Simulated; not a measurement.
# CaO (Fm-3m): Tl_Ca, q = −1

One charge state (−1) of a substitutional impurity in CaO (Fm-3m), run in a cell of 54 host atoms with 1 Ca taken out and 1 Tl put in.

Program: an electronic-structure code. Level of theory: plane-wave PAW DFT, r2SCAN; relaxation and single points of a defect supercell at fixed charge in a uniform background. Results are calculated unless marked as measured.

## (1) The structure

The cell holds 54 atoms: 26 Ca, 27 O and 1 Tl. Its edges and angles: a = 10.173 Å, b = 10.173 Å, c = 10.173 Å, α = 60.0°, β = 60.0°, γ = 60.0°. It derives from CaO (space group Fm-3m). Nearest the centre at fractional (0.667, 0.667, 0.333): Tl51 at 0.00 Å, O28 at 2.40 Å, O44 at 2.40 Å, O32 at 2.40 Å, O34 at 2.40 Å, O46 at 2.40 Å, O50 at 2.40 Å, Ca21 at 3.39 Å. The cell carries charge −1.

Coordinates:

```xyz
54
Lattice="0.0000 7.1931 7.1931 7.1931 0.0000 7.1931 7.1931 7.1931 0.0000" Properties=species:S:1:pos:R:3 pbc="T T T"
Ca    0.0000    0.0000    0.0000
O     2.3977    2.3977    2.3977
Ca    2.3977    2.3977    0.0000
O     4.7954    4.7954    2.3977
Ca    4.7954    4.7954    0.0000
O     7.1931    7.1931    2.3977
Ca    2.3977    0.0000    2.3977
O     4.7954    2.3977    4.7954
Ca    4.7954    2.3977    2.3977
O     7.1931    4.7954    4.7954
Ca    7.1931    4.7954    2.3977
O     9.5908    7.1931    4.7954
Ca    4.7954    0.0000    4.7954
O     7.1931    2.3977    7.1931
Ca    7.1931    2.3977    4.7954
O     9.5908    4.7954    7.1931
Ca    9.5908    4.7954    4.7954
O    11.9885    7.1931    7.1931
Ca    0.0000    2.3977    2.3977
O     2.3977    4.7954    4.7954
Ca    2.3977    4.7954    2.3977
O     4.7954    7.1931    4.7954
Ca    4.7954    7.1931    2.3977
O     7.1931    9.5908    4.7954
Ca    2.3977    2.3977    4.7954
O     4.7954    4.7954    7.1931
Ca    4.7954    4.7954    4.7954
O     7.1931    7.1931    7.1931
Ca    7.1931    7.1931    4.7954
O     9.5908    9.5908    7.1931
Ca    4.7954    2.3977    7.1931
O     7.1931    4.7954    9.5908
Ca    7.1931    4.7954    7.1931
O     9.5908    7.1931    9.5908
Ca    9.5908    7.1931    7.1931
O    11.9885    9.5908    9.5908
Ca    0.0000    4.7954    4.7954
O     2.3977    7.1931    7.1931
Ca    2.3977    7.1931    4.7954
O     4.7954    9.5908    7.1931
Ca    4.7954    9.5908    4.7954
O     7.1931   11.9885    7.1931
Ca    2.3977    4.7954    7.1931
O     4.7954    7.1931    9.5908
Ca    4.7954    7.1931    7.1931
O     7.1931    9.5908    9.5908
Ca    7.1931    9.5908    7.1931
O     9.5908   11.9885    9.5908
Ca    4.7954    4.7954    9.5908
O     7.1931    7.1931   11.9885
Tl    7.1931    7.1931    9.5908
O     9.5908    9.5908   11.9885
Ca    9.5908    9.5908    9.5908
O    11.9885   11.9885   11.9885
```

Known beforehand: the electronic dielectric constant, 3.85, and the static one, 16.67, computed on the host (DFPT, PBEsol, on the r2SCAN cell), and a cell off the functional's own equilibrium shifts the ionic part.

The cell's shortest repeat is 10.2 Å.

## (2) Relaxation, r2SCAN

Each atom starts 0.05 Å or so off its site in a random direction: a symmetric start keeps its symmetry, and would miss off-centre moves and Jahn–Teller distortions. Forces are taken at one point at (¼, ¼, ¼). The cell holds 1 electron more than the neutral one, with a uniform background that keeps it neutral on the whole.

qm1.relax/input.yaml reads:

```yaml
crystal:
  lattice:
    - [0.0, 2.39769239, 2.39769239]
    - [2.39769239, 0.0, 2.39769239]
    - [2.39769239, 2.39769239, 0.0]
  atoms:
    - { symbol: Ca, position: [0.0, 0.0, 0.0] }
    - { symbol: O, position: [0.5, 0.5, 0.5] }
  supercell: [3, 3, 3]
  defects: [{ substitution: { at: 50, symbol: Tl } }]
total_charge: -1
basis:
  ecutwfc: 500
  xc_grid: 2
hamiltonian:
  xc: r2scan
  pseudopotentials: { kind: paw, paw: { folder: soft_1 } }
kpoints:
  mp_grid: { grid: [1, 1, 1], shift: [0.25, 0.25, 0.25] }
scf:
  occupations: { method: fixed }
  max_iter: 100
output:
  forces: true
  charged_corrections: { epsilon: 3.85, static_epsilon: 16.67 }
relax:
  f_tol: 0.02
  max_steps: 80
  random_displacement: { amplitude: 0.05, seed: 5000 }
checkpoint:
  write: "../qm1.relax.run"
  compress: false
  write_wavefunctions: true
  write_every: 100000
```

Started as:

```sh
dft run input.yaml --threads 4 --pin off --max-ram 15073MiB --backend cpu --events-out ev --progress --plain --runs-dir out
```

Numbers of over 12 decimals in the logs are rounded to 6 here.

What it wrote:

```text
[... repeated set-up lines and file paths are left out, and long positions are rounded to six places ...]
Engine: dft, aarch64-unknown-linux-gnu
Pseudopotentials: kind: paw
Pseudopotential: Ca, paw, valence charge 10, recommended cutoff 500 eV (meta_gga), soft_1/Ca.paw
Pseudopotential: O, paw, valence charge 6, recommended cutoff 500 eV (meta_gga), soft_1/O.paw
Pseudopotential: Tl, paw, valence charge 13, recommended cutoff 500 eV (meta_gga), soft_1/Tl.paw
Functional definition: r2SCAN
  parameter k0 = 0.174
  parameter k1 = 0.065
  parameter a1 = 4.9479
  exchange = r2scan_x(k0 = k0, k1 = k1, a1 = a1)
  correlation = r2scan_c
Crystal: 54 atoms, lattice volume = 744.345 Å³
Basis set: ecut = 500 eV, 18883 PW (Γ), exchange–correlation on 150×150×150 points (8 copies of the dense FFT grid, shifted against one another)
Bands: 272, of which v1, the nominal top of the filled ones, is band 218 counted from 1 (217 counted from 0)
Symmetry: 1 space group operations
k-points: 1
Non-local potential: Ca, projectors of the file, l = 0: 3, l = 1: 2, l = 2: 2
Non-local potential: O, projectors of the file, l = 0: 2, l = 1: 2, l = 2: 1
Non-local potential: Tl, projectors of the file, l = 0: 2, l = 1: 2, l = 2: 2, l = 3: 1
PAW form: soft (Blöchl's): semilocal exchange-correlation on the pseudo side does not see the compensation charge
PAW frozen core: Ca, regenerated for the run's functional (the file was generated under x = pbe(κ = 0.804, μ = 0.219515), c = pbe(β = 0.066725))
PAW frozen core: O, regenerated for the run's functional (the file was generated under x = pbe(κ = 0.804, μ = 0.219515), c = pbe(β = 0.066725))
PAW frozen core: Tl, regenerated for the run's functional (the file was generated under x = pbe(κ = 0.804, μ = 0.219515), c = pbe(β = 0.066725))
PAW one-centre angular grid: Ca, 302 points (default); XC on 160 Gauss nodes
PAW one-centre angular grid: O, 302 points (default); XC on 160 Gauss nodes
PAW one-centre angular grid: Tl, 590 points (default); XC on 160 Gauss nodes
Initial density: superposition of atomic densities (chi_scale 0.1, normalization cell, long waves kept (reshape's long-wave potential 0.08 eV rms))
Initial wavefunctions: pseudopotential atomic-orbital guess
Functional: x = r2scan, c = r2scan; τ floored in thin density (d = 2e-4 eV/Å³)
SCF iter   1: F=—  HF=-74265.062989 eV  |F-HF|=—  |Δ(HF+E_count)|=         —  Δρ=9.16e-2  dr2=5.98e1  dr2_τ=1.29e0  ethr=3.10e-3  ⟨swp⟩=12.0  Hψ=1451  notcnv=0  defer=52
preconditioner: auto → Resta (q_TF=auto, 2.496 Å⁻¹)  ε∞=3.2  [insulator: Δε(μ)=0.019 eV  Ē_g=17.977 eV  n_scr=180 (ndim 8)  ℏωp=26.7 eV  f_vac=0.000  ε∞_Penn≈3.2]
SCF iter   2: F=—  HF=-74261.295245 eV  |F-HF|=—  |Δ(HF+E_count)|=    3.77e0  Δρ=4.06e-2  dr2=1.39e1  dr2_τ=2.13e0  ethr=3.10e-3  ⟨swp⟩=3.0  Hψ=517  notcnv=0  defer=51
SCF iter   3: F=—  HF=-74260.192255 eV  |F-HF|=—  |Δ(HF+E_count)|=    1.10e0  Δρ=1.88e-2  dr2=2.95e0  dr2_τ=1.50e-1  ethr=3.10e-3  ⟨swp⟩=2.0  Hψ=376  notcnv=0  defer=51
SCF iter   4: F=—  HF=-74261.233670 eV  |F-HF|=—  |Δ(HF+E_count)|=    1.04e0  Δρ=5.15e-3  dr2=1.91e-1  dr2_τ=2.06e-2  ethr=6.77e-4  ⟨swp⟩=6.0  Hψ=451  notcnv=0  defer=51
SCF iter   5: F=—  HF=-74261.253892 eV  |F-HF|=—  |Δ(HF+E_count)|=   2.02e-2  Δρ=2.36e-3  dr2=4.55e-2  dr2_τ=4.01e-3  ethr=4.39e-5  ⟨swp⟩=4.0  Hψ=390  notcnv=0  defer=51
SCF iter   6: F=—  HF=-74261.252282 eV  |F-HF|=—  |Δ(HF+E_count)|=   1.61e-3  Δρ=1.29e-3  dr2=8.85e-3  dr2_τ=1.21e-3  ethr=1.04e-5  ⟨swp⟩=3.0  Hψ=325  notcnv=0  defer=52
SCF iter   7: F=—  HF=-74261.252706 eV  |F-HF|=—  |Δ(HF+E_count)|=   4.24e-4  Δρ=2.45e-4  dr2=5.18e-4  dr2_τ=4.47e-5  ethr=2.03e-6  ⟨swp⟩=2.0  Hψ=387  notcnv=0  defer=52
SCF iter   8: F=—  HF=-74261.252858 eV  |F-HF|=—  |Δ(HF+E_count)|=   1.52e-4  Δρ=6.20e-5  dr2=2.51e-5  dr2_τ=2.66e-6  ethr=1.19e-7  ⟨swp⟩=2.0  Hψ=315  notcnv=0  defer=52
SCF iter   9: F=—  HF=-74261.252868 eV  |F-HF|=—  |Δ(HF+E_count)|=   9.66e-6  Δρ=5.32e-5  dr2=1.77e-5  dr2_τ=1.91e-6  ethr=2.29e-9  ⟨swp⟩=6.0  Hψ=796  notcnv=0
SCF iter  10: F=-74261.252865 eV  HF=-74261.252865 eV  |F-HF|=6.70e-8  |Δ(HF+E_count)|=   3.30e-6  Δρ=8.10e-6  dr2=3.92e-7  dr2_τ=3.49e-8  ethr=2.29e-9  ⟨swp⟩=3.0  Hψ=790  notcnv=0
SCF 1 converged in 10 iterations: F = -74261.252865 eV  dr2 = 3.92e-7
  greatest PAW one-centre occupation: 0.995 electrons in one spin orbital (limit 2), on the Ca atom at site 44 (counted from 0), in its partial waves of l = 0
relax step   1: F+E_penalty+E_count = -74261.25286469 eV  Δ(F+E_penalty+E_count) = +0.000e0 eV  max|allowed force component| = 2.948e0 eV/Å  Δτ_max = 0.0000 Å  (10 SCF iters, dr2 threshold 1.00e-5 eV, accepted)
[... the SCF cycles and remarks between the steps are left out from here to the last step ...]
relax step   2: F+E_penalty+E_count = -74263.47558028 eV  Δ(F+E_penalty+E_count) = -2.223e0 eV  max|allowed force component| = 4.450e-1 eV/Å  Δτ_max = 0.1976 Å  (6 SCF iters, dr2 threshold 1.00e-4 eV, accepted)
relax step   3: F+E_penalty+E_count = -74263.65262141 eV  Δ(F+E_penalty+E_count) = -1.770e-1 eV  max|allowed force component| = 5.623e-2 eV/Å  Δτ_max = 0.0658 Å  (6 SCF iters, dr2 threshold 1.24e-5 eV, accepted)
SCF iter   1: F=—  HF=-74263.646066 eV  |F-HF|=—  |Δ(HF+E_count)|=         —  Δρ=5.51e-4  dr2=2.44e-3  dr2_τ=2.46e-2  ethr=3.82e-6  ⟨swp⟩=6.0  Hψ=838  notcnv=0  defer=51
SCF iter   2: F=—  HF=-74263.653845 eV  |F-HF|=—  |Δ(HF+E_count)|=   7.78e-3  Δρ=2.58e-4  dr2=5.43e-4  dr2_τ=5.31e-5  ethr=5.59e-7  ⟨swp⟩=2.0  Hψ=512  notcnv=0  defer=51
SCF iter   3: F=—  HF=-74263.653729 eV  |F-HF|=—  |Δ(HF+E_count)|=   1.16e-4  Δρ=1.33e-4  dr2=1.08e-4  dr2_τ=1.76e-5  ethr=1.24e-7  ⟨swp⟩=2.0  Hψ=419  notcnv=0  defer=51
SCF iter   4: F=—  HF=-74263.653720 eV  |F-HF|=—  |Δ(HF+E_count)|=   8.77e-6  Δρ=3.78e-5  dr2=7.51e-6  dr2_τ=1.25e-6  ethr=2.47e-8  ⟨swp⟩=2.0  Hψ=340  notcnv=0  defer=45
SCF iter   5: F=—  HF=-74263.655182 eV  |F-HF|=—  |Δ(HF+E_count)|=   1.46e-3  Δρ=1.41e-5  dr2=1.45e-6  dr2_τ=1.89e-7  ethr=1.72e-9  ⟨swp⟩=2.0  Hψ=400  notcnv=0  defer=45
SCF iter   6: F=—  HF=-74263.655182 eV  |F-HF|=—  |Δ(HF+E_count)|=   2.62e-7  Δρ=4.98e-6  dr2=1.42e-7  dr2_τ=1.62e-8  ethr=3.31e-10  ⟨swp⟩=2.0  Hψ=340  notcnv=0  defer=45
SCF iter   7: F=-74263.655182 eV  HF=-74263.655182 eV  |F-HF|=4.05e-8  |Δ(HF+E_count)|=   2.22e-8  Δρ=3.19e-6  dr2=6.21e-8  dr2_τ=7.27e-9  ethr=2.29e-11  ⟨swp⟩=4.0  Hψ=794  notcnv=0
SCF 4 converged in 7 iterations: F = -74263.655182 eV  dr2 = 6.21e-8
relax step   4: F+E_penalty+E_count = -74263.65518225 eV  Δ(F+E_penalty+E_count) = -2.561e-3 eV  max|allowed force component| = 7.232e-3 eV/Å  Δτ_max = 0.0068 Å  (7 SCF iters, accepted)
NSCF: frozen V_eff on 1 k-points
the band table was solved once a step of the walk had ended and its energy, with any forces and stress, was formed, with the checks that follow a solve (1204 applications of the Hamiltonian). They found nothing against the state; [...]
iter 1 solved again at ethr=1.42e-11 eV; its pass at ethr=3.10e-3 eV (dr2=6.21e-8 eV) is discarded
SCF iter   1: F=—  HF=-74263.655182 eV  |F-HF|=—  |Δ(HF+E_count)|=         —  Δρ=3.19e-6  dr2=6.21e-8  dr2_τ=7.27e-9  ethr=1.42e-11  ⟨swp⟩=1.0  Hψ=755  notcnv=0
SCF iter   2: F=-74263.655182 eV  HF=-74263.655182 eV  |F-HF|=1.38e-9  |Δ(HF+E_count)|=   6.58e-9  Δρ=1.15e-6  dr2=7.52e-9  dr2_τ=2.32e-9  ethr=1.42e-11  ⟨swp⟩=4.0  Hψ=617  notcnv=0
SCF 5 converged in 2 iterations: F = -74263.655182 eV  dr2 = 7.52e-9
NSCF: frozen V_eff on 1 k-points
the band table was solved once a step of the walk had ended and its energy, with any forces and stress, was formed, with the checks that follow a solve (868 applications of the Hamiltonian). They found nothing against the state; [...]
SCF converged after 2 iterations
Free energy (F): -74263.655182 eV
Harris-Foulkes:  -74263.655182 eV  (|F-HF|=1.38e-9)
Internal energy: -74263.655182 eV  (E = F + TS)
E sigma→0 (E₀):  -74263.655182 eV
Fermi energy:    9.375101 eV
--- Per-component energies (eV) ---
  E_band       = -2859.501428
  E_kinetic    = 11556.676625
  E_local      = -24014.024773  (includes V_loc(G=0)·N_el)
  E_nonlocal   = 4046.430071
  E_hartree    = 8008.597146
  E_xc         = -5464.579250
  E_vxc        = -7668.318576  (∫ρ·V_xc dr)
  E_paw        = -37307.803194  (= ΣΔE_a)
  E_vpaw       = -3269.384400  (= ΣTr[D̂ρ^β])
  E_aug_tail   = 0.007159  (compensation charges beyond the density's cutoff)
  E_vtau       = 471.918230  (kinetic-family band-sum trace: ∫τ·v_τ [+ j·A + Jᵃ·Aᵃ] dr)
  E_ewald      = -31083.398805
  E_core_change = -5.560161  (= ΣΔE_core)
  E_smearing   = -0.000000  (= −TS)
  E_closure    = -0.000000  (closes the sum)
  E_deformation_potential = -19.351494  (in the stress; not in F)
  Σ components = -74263.655182   (vs F -74263.655182, Δ=0.00e0)
--- Forces (eV/Å), atoms counted from 1 ---
  atom   1  Ca     0.00024061    -0.00128606     0.00350491
  atom   2  O      0.00233517     0.00208752    -0.00067002
  [... 25 atoms left out ...]
  atom  28  O     -0.00086154    -0.00260919     0.00396853
  [... 3 atoms left out ...]
  atom  32  O     -0.00242229     0.00461802    -0.00127443
  atom  33  Ca     0.00008876    -0.00308274    -0.00057687
  atom  34  O     -0.00061250     0.00039766     0.00139390
  atom  35  Ca     0.00072184     0.00017502     0.00116967
  [... 8 atoms left out ...]
  atom  44  O      0.00530107    -0.00144849    -0.00163073
  atom  45  Ca    -0.00217836     0.00140551    -0.00190714
  atom  46  O      0.00028325    -0.00499241     0.00202752
  [... 3 atoms left out ...]
  atom  50  O      0.00108641     0.00093279    -0.00570371
  atom  51  Tl     0.00004798    -0.00016805    -0.00061171
  [... 3 atoms left out ...]
  max |Σ_I F_I| component: 1.43e-2 eV/Å
--- Charged-cell corrections in eV (Makov–Payne, q = -1.000 e, ε = 16.670) ---
  F (periodic)     = -74263.655182  (uncorrected; the corrections below are reported, never added to it)
  E_corr1          = +0.137647  (monopole, q²α_M/2εL)
  F Makov-Payne    = -74263.517535  (F + E_corr1; no measured alignment; for a localised charge, not one spread in a band: unchecked)
  no potential alignment in this run, which stands beside a crystal: run the host's input off dft write-host-input, and read the two finished runs by dft place-levels (neither reads a slab, a wire or a sheet, whose cell leaves a vacuum)
--- Band table (eV) ---
  k-point 0: bands = ["-31.5334", "-31.5102", "-31.4835", "-31.4834", [... 264 left out ...] "15.9866", "15.9961", "16.0389", "16.0390"]
--- Relaxed structure (4 steps of the walk, 4 accepted, 0 SCFs on fresh bases) ---
  F+E_penalty+E_count = -74263.65518225 eV   max|allowed force component| = 7.232e-3 eV/Å
  atoms:
    - { symbol: Ca, position: [0.002024, 0.002187, -0.002130] }
    - { symbol: O, position: [0.166573, 0.166765, 0.167582] }
    [... 25 atoms left out ...]
    - { symbol: O, position: [0.485018, 0.485172, 0.515014] }
    [... 3 atoms left out ...]
    - { symbol: O, position: [0.484976, 0.848540, 0.151695] }
    - { symbol: Ca, position: [0.334576, 0.666796, 0.333312] }
    - { symbol: O, position: [0.484830, 0.848299, 0.514837] }
    - { symbol: Ca, position: [0.334381, 0.666753, 0.665431] }
    [... 8 atoms left out ...]
    - { symbol: O, position: [0.848336, 0.485180, 0.151667] }
    - { symbol: Ca, position: [0.666610, 0.334772, 0.333272] }
    - { symbol: O, position: [0.848148, 0.484999, 0.514857] }
    [... 3 atoms left out ...]
    - { symbol: O, position: [0.848179, 0.848365, 0.151473] }
    - { symbol: Tl, position: [0.666579, 0.666782, 0.333247] }
    [... 3 atoms left out ...]
```

The job ended after 84 s (4 threads of Arm Neoverse V1, shared host; peak memory 1.9 GiB; 5.3 min of CPU time).

The steps of the relaxation:

| step | energy less that of the first step (eV) | largest force component (eV/Å) |
| --- | --- | --- |
| 1 | 0.0000 | 2.9481 |
| 2 | -2.2227 | 0.4450 |
| 3 | -2.3998 | 0.0562 |
| 4 | -2.4023 | 0.0072 |

The atoms that moved most (Å, from the sites as typed, ahead of the random displacement):

| atom | dx | dy | dz | length |
| --- | --- | --- | --- | --- |
| O50 | -0.001 | -0.001 | 0.215 | 0.215 |
| O46 | -0.001 | 0.215 | -0.001 | 0.215 |
| O44 | -0.215 | 0.001 | 0.001 | 0.215 |
| O32 | 0.002 | -0.214 | 0.001 | 0.214 |
| O28 | 0.001 | 0.002 | -0.214 | 0.214 |
| O34 | 0.214 | -0.001 | -0.001 | 0.214 |
| Ca1 | 0.000 | 0.001 | 0.030 | 0.030 |
| Ca23 | 0.030 | 0.000 | 0.000 | 0.030 |

The largest force component ends at 0.0072 eV/Å, within the tolerance of 0.02 eV/Å. The energy fell by 2.40 eV, counted from the randomly displaced start.

Neighbours of Tl51 at the end:

```csv
atom,distance (Å)
O34,2.612
O32,2.612
O28,2.612
O46,2.612
O44,2.612
O50,2.612
Ca39,3.377
Ca15,3.377
Ca33,3.377
Ca53,3.377
Ca45,3.377
Ca49,3.377
Ca13,3.378
Ca21,3.379
Ca37,3.379
Ca9,3.379
```

(Part 1 of 2 ends here.)

[Logs are printed without paths, hosts, clocks, repeated set-up lines and the standing remarks that a program may print on its own settings, such as how far it seeks lower states.]

[Hosts, paths, dates, database ids (printed as entryN), source tags and the programs' standing remarks are cut or masked in the printed files.]

[A defect's name tells the site on which it was built; relaxed atoms can leave that site.]

[For some hosts the program warned that the k-mesh of the response run may be too coarse for force constants and the static dielectric constant; such warnings are not shown here.]
